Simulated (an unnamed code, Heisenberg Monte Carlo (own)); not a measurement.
**From J_ij to an ordering temperature, by hand: GdN**

Given the computed couplings of GdN, work out by hand what they imply, and check the program's own numbers.

Method: PBEsol with U = 6 eV on Gd f; plane-wave spin-polarised DFT, collinear, default PAW files, exchange couplings from one run's states, in the unnamed code.

The database entry behind the starting cell differs from later determinations by our own check (about 0.3 % long), so it need not match the best structure at ambient conditions.

In doubt: couplings from runs with rigid moments are approximate, which bears on exchange couplings and what follows from them.

## (1) Starting point

It takes space group Fm-3m (No. 225, cubic). Conventional cell: a = 4.999 Å, b = 4.999 Å, c = 4.999 Å, α = 90.00°, β = 90.00°, γ = 90.00°. Gd has 6 N at 2.50 Å nearest. Nearest to N lie 6 Gd at 2.50 Å. Farther neighbours and most contacts between anions are not listed.

## (2) The couplings

input.yaml reads:

```yaml
crystal:
  lattice:
    - [0.0, 2.4995, 2.4995]
    - [2.4995, 0.0, 2.4995]
    - [2.4995, 2.4995, 0.0]
  atoms:
    - { symbol: Gd, position: [0.0, 0.0, 0.0], spin: 6.9 }
    - { symbol: "N", position: [0.5, 0.5, 0.5] }
magnetization:
  spin_polarized: true
kpoints:
  mp_grid: { grid: [10, 10, 10] }
  band_path:
    path:
      - [0.0, 0.0, 0.0]
      - [0.5, 0.0, 0.5]
      - [0.625, 0.25, 0.625]
      - [0.375, 0.375, 0.75]
      - [0.0, 0.0, 0.0]
      - [0.5, 0.5, 0.5]
      - [0.5, 0.25, 0.75]
    npoints: 11
hamiltonian:
  xc: pbesol
  hubbard: { sites: [{ species: Gd, l: f, u_eff: 6.0 }] }
scf:
  occupations: { method: fermi_dirac, width: 0.1 }
  lower_state_search: "off"
output:
  write_bands: true
  eigenstates:
    nscf_kmesh: { grid: [14, 14, 14] }
    top_band: c36
    exchange_couplings: { magnetic: [{ species: Gd }] }
checkpoint:
  read: ground.run
```

Started as:

```console
$ dft run input.yaml --threads 4 --pin off --max-ram 8192MiB --backend cpu --events-out ev --progress --plain --runs-dir out
```

Numbers of over 12 decimals in the logs are rounded to 6 here.

The program printed:

```text
[...]
k-point 1 ↑: bands = [... 8 lower, 7.6836, 7.8863, 7.8863, 7.9005, 13.6474, 13.9635, 13.9635, 16.7686, ... 3 higher]
  k-point 2 ↑: bands = [... 8 lower, 7.7183, 7.8530, 7.8530, 7.9019, 12.3438, 13.1364, 13.1364, 17.0851, ... 3 higher]
  k-point 46 ↓: bands = [... 8 lower, 16.8222, 18.2905, 18.9496, 18.9793, 19.0512, 19.0969, 19.1463, 19.4935, ... 3 higher]
Occupation matrices written to <dir>
[key lines of the parts left out:]
SCF converged after 2 iterations
Magnetization: 6.9988 μB (14.9994 up, 8.0006 down)
Free energy (F): -9609.615745 eV
Fermi energy:    14.200863 eV
```

The job ended after 5.4 min (4 threads of Arm Neoverse N1, shared host; peak memory 2.1 GiB; 21 min of CPU time).

This run about the ferromagnetic state, at constrained moments, gave the couplings below. The convention is E = −Σ J_ij e_i·e_j over ordered pairs of unit vectors, so every pair counts twice and J > 0 favours parallel moments. The Gd atoms that carry the moments see the same couplings, so one of them stands for all; s is +1 for neighbours whose moment is parallel in this state and −1 for opposed ones.

```
distance (Å)  neighbours z   s  J (meV)
        3.53            12  +1    0.607
        5.00             6  +1    0.117
        6.12            24  +1   0.0091
        7.07            12  +1   0.0334
        7.90            24  +1   0.0197
        8.66             8  +1  0.00209
        9.35            48  +1  0.00219
       10.00             6  +1  0.00633
       10.60            24  +1    0.002
       10.60            12  +1  0.00667
```

Shells beyond 10.60 Å are left out: from this cut on the running sum stays, over the next shells, within 2.5 % of the sum out to 11.2 Å, so closeness to the program's value is partly built in; the exercise shows the formula.

## (3) The molecular field

Replace the neighbours of one spin by their thermal mean, ⟨e_j⟩ = s_j m ẑ. Since each pair enters the energy twice, the spin feels E = −h e_z with h = 2 J₀ m and J₀ = Σ z s J. A classical unit vector in this field has m = L(h/k_BT), and the Langevin function starts as L(x) ≈ x/3. A solution with m ≠ 0 first appears where 2 J₀/(3 k_BT) = 1.

| distance (Å) | z × s × J | term (meV) | running J₀ (meV) | 2 J₀/3k_B (K) |
| --- | --- | --- | --- | --- |
| 3.53 | 12 × (+1) × (0.607) | 7.28 | 7.28 | 56.4 |
| 5.00 | 6 × (+1) × (0.117) | 0.702 | 7.99 | 61.8 |
| 6.12 | 24 × (+1) × (0.0091) | 0.218 | 8.20 | 63.5 |
| 7.07 | 12 × (+1) × (0.0334) | 0.401 | 8.61 | 66.6 |
| 7.90 | 24 × (+1) × (0.0197) | 0.473 | 9.08 | 70.2 |
| 8.66 | 8 × (+1) × (0.00209) | 0.0167 | 9.09 | 70.4 |
| 9.35 | 48 × (+1) × (0.00219) | 0.105 | 9.20 | 71.2 |
| 10.00 | 6 × (+1) × (0.00633) | 0.0380 | 9.24 | 71.5 |
| 10.60 | 24 × (+1) × (0.002) | 0.048 | 9.29 | 71.8 |
| 10.60 | 12 × (+1) × (0.00667) | 0.0800 | 9.37 | 72.5 |

With k_B = 0.08617 meV/K: T = 2 × 9.366 / (3 × 0.08617) = 72.5 K. The program, summing all shells, gives 74.2 K.

## (4) Spin waves

A small precession e_i ∝ exp(iq·R_i) about the ferromagnet obeys ħω(q) = (2g/μ)[J(0) − J(q)], without damping, with g = 2, μ = 6.997 the moment in Bohr magnetons that a rotation carries, and J(q) = Σ J cos(q·R). At the point W, q = (0.500, 0.250, 0.750) in fractions of the reciprocal vectors:

| distance (Å) | z | Σ cos(q·R) | (z − Σ cos) × J (meV) |
| --- | --- | --- | --- |
| 3.53 | 12 | -4.00 | 9.71 |
| 5.00 | 6 | 2.00 | 0.468 |
| 6.12 | 24 | 8.00 | 0.146 |
| 7.07 | 12 | -4.00 | 0.534 |
| 7.90 | 24 | -8.00 | 0.630 |
| 8.66 | 8 | -8.00 | 0.0334 |
| 9.35 | 48 | 16.00 | 0.0701 |
| 10.00 | 6 | 6.00 | 0 |
| 10.60 | 24 | -8.00 | 0.064 |
| 10.60 | 12 | -4.00 | 0.107 |

The sum is 11.8 meV, so ħω = 4 × 11.76 / 6.997 = 6.73 meV. The program's branch has 6.84 meV there.

## (5) Long waves

For small q, 1 − cos(q·R) ≈ (q·R)²/2, and the mean over directions gives q²R²/6. So ħω = D q² with D = (4/μ) Σ z J R²/6 = 18.6 meV Å² from the listed shells; the program's fit gives 20.2 meV Å². The weight R² lets far shells count more here than in J₀, so the short table is less accurate for D.

## (6) A check against total energies

The energy of a collinear order is −Σ z s J a spin, with the signs s of that order. Summed by program over every pair out to 11.2 Å, against the free energies of self-consistent runs at a smearing of 0.1 eV (meV a magnetic atom, above «ferro +»; q in fractions of the reciprocal vectors of the smallest cell):

| typed order | from the couplings | self-consistent | largest moment (μB) |
| --- | --- | --- | --- |
| antiferro q=(0,0,1/2) +− | 9.88 | 10.0 | 6.92 |
| antiferro q=(0,1/2,1/2) +− | 10.9 | 10.7 | 6.92 |

## (7) Outcome

```json
{
  "J₀ from the table": "9.37 meV",
  "mean-field temperature by hand": "72.5 K",
  "mean-field temperature of the program": "74.2 K",
  "magnon at W, by hand and by the program": "6.73 and 6.84 meV",
  "spin-wave stiffness, by hand and by the program": "18.6 and 20.2 meV Å²"
}
```

What this shows: The table gives J₀ = 9.37 meV and a mean-field temperature of 72.5 K, 2.4 % from the program's value. Summed by distance, the neighbours at 3.53 Å support the order most, with 7.28 meV. The couplings miss the energies of the other orders by up to 2 %; leaving out the last 1 Å of pairs moves the sums by up to 0.359 meV. Fluctuations lower the estimate: 63.2 K by Tyablikov, 57.8 K by Monte Carlo (own code), smoothed heat-capacity peak and 64.3 K by its susceptibility peak, against 74.2 K in mean field.

To bear in mind: In sibling runs with other settings (the Hubbard U, the kind of rotation and the functional; 1 of 5 at rigid moments) the mean-field temperature, where this order stays the lowest by its couplings, runs from 31.5 to 78.5 K. This exercise is set only for crystals whose listed pairs give the program's mean-field value within 4 %, so that agreement is no test of the method. Temperatures are for classical spins of fixed length. Couplings of f moments are uncertain: rigid ones can be several times the constrained ones, and both can miss. Leaving out the upper third of the empty bands moves the rigid couplings of this run by 20 % of the largest, so the sums are far from converged. The cell is a database entry; whether it is the phase that this substance takes at low temperature was not checked, so the results belong to this structure alone. The program's own search for lower states was off in the run that this rests on. The 4f shell is half filled, so it carries no orbital moment to first order.

[Logs and program files are shortened in this print: banners, set-up blocks, solver, clock and traceback lines can be left out without a mark of their own.]

[Logs are printed without paths, hosts, clocks, repeated set-up lines and the standing remarks that a program may print on its own settings, such as how far it seeks lower states.]

[Hosts, paths, dates, database ids (printed as entryN), source tags and the programs' standing remarks are cut or masked in the printed files.]

[Where a cell is said to come from a database of computed structures, the database is the Materials Project.]
